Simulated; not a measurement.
# Tuning the hybrid under G0W0: LiNbO3 (R3c), part 2 of 2

How do the start's gap and the G0W0 gap of LiNbO3 (R3c) follow the exact-exchange fraction?

G0W0 on a series of starts, plane waves, PAW. Known limits of the many-body steps: not at the basis limit; no spin-orbit coupling.

So far. Step 5 (Start PBE with 50 % screened exact exchange): Against the run with 4×4×4 mesh, 443 empty bands, screening to 150 eV, PAW set soft_1 files on PBE with 40 % screened exact exchange, the gap moves by +0.16 eV, while the start moved by +0.67 eV.

## (6) Start PBE with 60 % screened exact exchange

This step: G0W0 on PBE, screened, (fraction 0.6, omega 0.2078 1/A), plane waves, PAW; PAW set soft_1.

Input file input.yaml:

```yaml
crystal:
  lattice:
    - [2.5758, 1.4871388234, 4.623]
    - [-2.5758, 1.4871388234, 4.623]
    - [0.0, -2.9742776468, 4.623]
  atoms:
    - { symbol: Li, position: [0.2815, 0.2815, 0.2815] }
    - { symbol: Li, position: [0.7815, 0.7815, 0.7815] }
    - { symbol: Nb, position: [5.5e-05, 5.5e-05, 5.5e-05] }
    - { symbol: Nb, position: [0.500055, 0.500055, 0.500055] }
    - { symbol: O, position: [0.11231, 0.35836, 0.71959] }
    - { symbol: O, position: [0.71959, 0.11231, 0.35836] }
    - { symbol: O, position: [0.35836, 0.71959, 0.11231] }
    - { symbol: O, position: [0.21959, 0.85836, 0.61231] }
    - { symbol: O, position: [0.85836, 0.61231, 0.21959] }
    - { symbol: O, position: [0.61231, 0.21959, 0.85836] }
kpoints:
  mp_grid: { grid: [4, 4, 4] }
hamiltonian:
  xc:
    exchange: pbe
    correlation: pbe
    exx: { coeff: 0.6, omega: 0.2078 }
  pseudopotentials: { kind: paw, paw: { folder: soft_1 } }
scf:
  occupations: { method: fixed }
gw:
  n_empty_bands: 443
  ecut_chi: 150.0
  qp_bands: [v3, c3]
  qp_kpoints: band_edges
  screening: { model: contour_deformation }
```

Started as:

```sh
> dft run input.yaml --threads 3 --pin off --max-ram 92160MiB --backend cuda --events-out ev --progress --plain --runs-dir out --devices 1 --max-vram 13GiB
```

Numbers of over 12 decimals in the logs are rounded to 6 here.

Log:

```text
GPUs: using 1 of 1 available (devices: 1).
[...]
GPU FFT provider: cuFFT
GPU libraries: cuBLAS 13.8.2, cuFFT 12.4.0, cuSOLVER 12.3.4
Crystal: 10 atoms, lattice volume = 106.252 Å³
Basis set: ecut = 420 eV, 2091 PW (Γ)
Bands: 44, of which v1, the nominal top of the filled ones, is band 34 counted from 1 (33 counted from 0)
Symmetry: 6 space group operations
[...]
k-points: 13 of 64 (time reversal used)
[...]
1    32      3.9804   -25.8600     3.5587   -23.5041  0.8149     5.1737     5.1832  root
     1    33      4.2329   -25.6103     3.5822   -23.2275  0.8135     5.4227     5.4322  root
[...]
12    34      4.0722   -25.6980     3.5922   -23.3151  0.8134     5.2717     5.2815  root
    12    35     13.1305   -12.7613    -4.6547   -17.3830  0.8355    13.0976    13.0976  root
    12    36     13.1305   -12.7613    -4.6547   -17.3830  0.8355    13.0976    13.0976  root
    12    37     13.3450   -13.6157    -4.6238   -18.2785  0.8318    13.3839    13.3839  root
[key lines of the parts left out:]
Free energy (F): -12938.212186 eV
Fermi energy:    4.460921 eV
```

Wall time 100 s (1 × NVIDIA H100 80GB HBM3 (shared by 6 runs) with 3 threads of AMD EPYC 7R13 (Zen 3), shared host); peak memory 2.2 GiB; 2.2 min of CPU time.

Numbers from this step:

| Quantity | Value |
| --- | --- |
| bands summed | 477 |
| RPA ε∞ on this mesh (eigenvalues) | 3.030, 3.159, 3.159 |
| plane waves in the screening matrix | 453 |
| G0W0 gap on the mesh | 6.204 eV |
| k of the valence top | 0, 0, 0 |
| k of the conduction bottom | 0, 0.25, -0.5 |
| starting gap on the mesh | 7.373 eV |
| least direct G0W0 gap on the computed points | 6.207 eV |

Against the run with 4×4×4 mesh, 443 empty bands, screening to 150 eV, PAW set soft_1 files on PBE with 50 % screened exact exchange, the gap moves by +0.15 eV, while the start moved by +0.69 eV.

## (7) Start PBE with 90 % screened exact exchange

This step: G0W0 on PBE, screened, (fraction 0.9, omega 0.2078 1/A), plane waves, PAW; PAW set soft_1.

Edit input.yaml of step 6 so:

```diff
@@ -22,3 +22,3 @@
     correlation: pbe
-    exx: { coeff: 0.6, omega: 0.2078 }
+    exx: { coeff: 0.9, omega: 0.2078 }
   pseudopotentials: { kind: paw, paw: { folder: soft_1 } }
```

Log:

```text
GPUs: using 1 of 1 available (devices: 1).
[...]
GPU FFT provider: cuFFT
GPU libraries: cuBLAS 13.8.2, cuFFT 12.4.0, cuSOLVER 12.3.4
Crystal: 10 atoms, lattice volume = 106.252 Å³
Basis set: ecut = 420 eV, 2091 PW (Γ)
Bands: 44, of which v1, the nominal top of the filled ones, is band 34 counted from 1 (33 counted from 0)
Symmetry: 6 space group operations
[...]
k-points: 13 of 64 (time reversal used)
[...]
1    32      2.4343   -25.9516     3.1626   -25.1582  0.8443     4.7785     4.8034  root
     1    33      2.6994   -25.6969     3.1908   -24.8753  0.8431     5.0433     5.0686  root
[...]
12    34      2.5155   -25.7772     3.1972   -24.9681  0.8430     4.8779     4.9037  root
    12    35     13.8950   -12.2406    -4.3292   -15.8484  0.8624    13.1759    13.1735  root
    12    36     13.8950   -12.2406    -4.3292   -15.8484  0.8624    13.1759    13.1735  root
    12    37     14.1186   -13.0980    -4.3090   -16.7380  0.8593    13.4517    13.4496  root
[key lines of the parts left out:]
Free energy (F): -12943.915921 eV
Fermi energy:    2.935207 eV
```

Wall time 1.9 min (1 × NVIDIA H100 80GB HBM3 (shared by 6 runs) with 3 threads); peak memory 2.1 GiB; 2.4 min of CPU time.

This step gave:

```yaml
bands_summed: 477
rpa_eps_infinity_on_this_mesh_eigenvalues: 2.588, 2.683, 2.683
plane_waves_in_the_screening_matrix: 453
g0w0_gap_on_the_mesh: 6.613 eV
k_of_the_valence_top: 0, 0, 0
k_of_the_conduction_bottom: 0, 0, 0
starting_gap_on_the_mesh: 9.580 eV
least_direct_g0w0_gap_on_the_computed_points: 6.613 eV
```

Against the run with 4×4×4 mesh, 443 empty bands, screening to 150 eV, PAW set soft_1 files on PBE with 60 % screened exact exchange, the gap moves by +0.41 eV, while the start moved by +2.21 eV.

## (8) The series

All with 4×4×4 mesh, 443 empty bands, screening to 150 eV, PAW set soft_1 files. The hybrids mix exact exchange into PBE, at short range alone; the row at zero is PBE. Times are wall times on 1 × NVIDIA H100 80GB HBM3 (shared by 6 runs) with 3 threads of AMD EPYC 7R13 (Zen 3), shared host, good to a factor of about two.

| exact-exchange fraction | starting gap (eV) | G0W0 gap (eV) | shift (eV) | mean RPA ε∞ | time |
| --- | --- | --- | --- | --- | --- |
| 0 | 3.62 | 5.15 | +1.53 | 5.08 | 25 s |
| 0.35 | 5.69 | 5.81 | +0.12 | 3.69 | 92 s |
| 0.4 | 6.02 | 5.89 | −0.12 | 3.56 | 86 s |
| 0.5 | 6.68 | 6.05 | −0.63 | 3.32 | 98 s |
| 0.6 | 7.37 | 6.20 | −1.17 | 3.12 | 100 s |
| 0.9 | 9.58 | 6.61 | −2.97 | 2.65 | 1.9 min |

The parts of the quasiparticle energy at the two band edges (eV; QP = start + Σx + Σc − Vxc):

| run | edge | start | Σx | Σc | Vxc | Z | QP |
| --- | --- | --- | --- | --- | --- | --- | --- |
| PBE | valence top | 7.23 | -25.79 | 4.55 | -20.68 | 0.73 | 6.67 |
| PBE | conduction bottom | 10.85 | -13.72 | -4.97 | -19.66 | 0.78 | 11.82 |
| PBE with 90 % screened exact exchange | valence top | 2.94 | -25.96 | 3.19 | -25.15 | 0.84 | 5.31 |
| PBE with 90 % screened exact exchange | conduction bottom | 12.52 | -11.98 | -4.20 | -15.58 | 0.87 | 11.92 |

For a hybrid start, Vxc holds its share of exact exchange.

## (9) Results

- PBE: start 3.62 eV, G0W0 5.15 eV
- PBE with 35 % screened exact exchange: start 5.69 eV, G0W0 5.81 eV
- PBE with 40 % screened exact exchange: start 6.02 eV, G0W0 5.89 eV
- PBE with 50 % screened exact exchange: start 6.68 eV, G0W0 6.05 eV
- PBE with 60 % screened exact exchange: start 7.37 eV, G0W0 6.20 eV
- PBE with 90 % screened exact exchange: start 9.58 eV, G0W0 6.61 eV
- known limits: not at the basis limit; no spin-orbit coupling

In words: From 0 to 0.9 the starting gap changes by +5.96 eV and the G0W0 gap by +1.46 eV, while the mean ε∞ goes from 5.08 to 2.65. The correction changes sign near 0.37, where start and G0W0 agree at about 5.85 eV. Bands and cutoff are finite, so the gap is not at the basis limit. The miss can reach some tenths of an eV and take either sign; the mesh is an error of its own. The many-body steps are scalar-relativistic: spin-orbit coupling is not in them.

[Paths, hosts, dates, memory and timing lines, banners, echoed tables and standing remarks are left out of the program output.]

[Logs are printed without paths, hosts, clocks, repeated set-up lines and the standing remarks that a program may print on its own settings, such as how far it seeks lower states.]

[Runs of the session that timed out or met a known fault of the program may be left out.]

[Cells called generated may have been cut or substituted from an entry of the Crystallography Open Database or the Materials Project.]

[Hosts, paths, dates, database ids (printed as entryN), source tags and the programs' standing remarks are cut or masked in the printed files.]
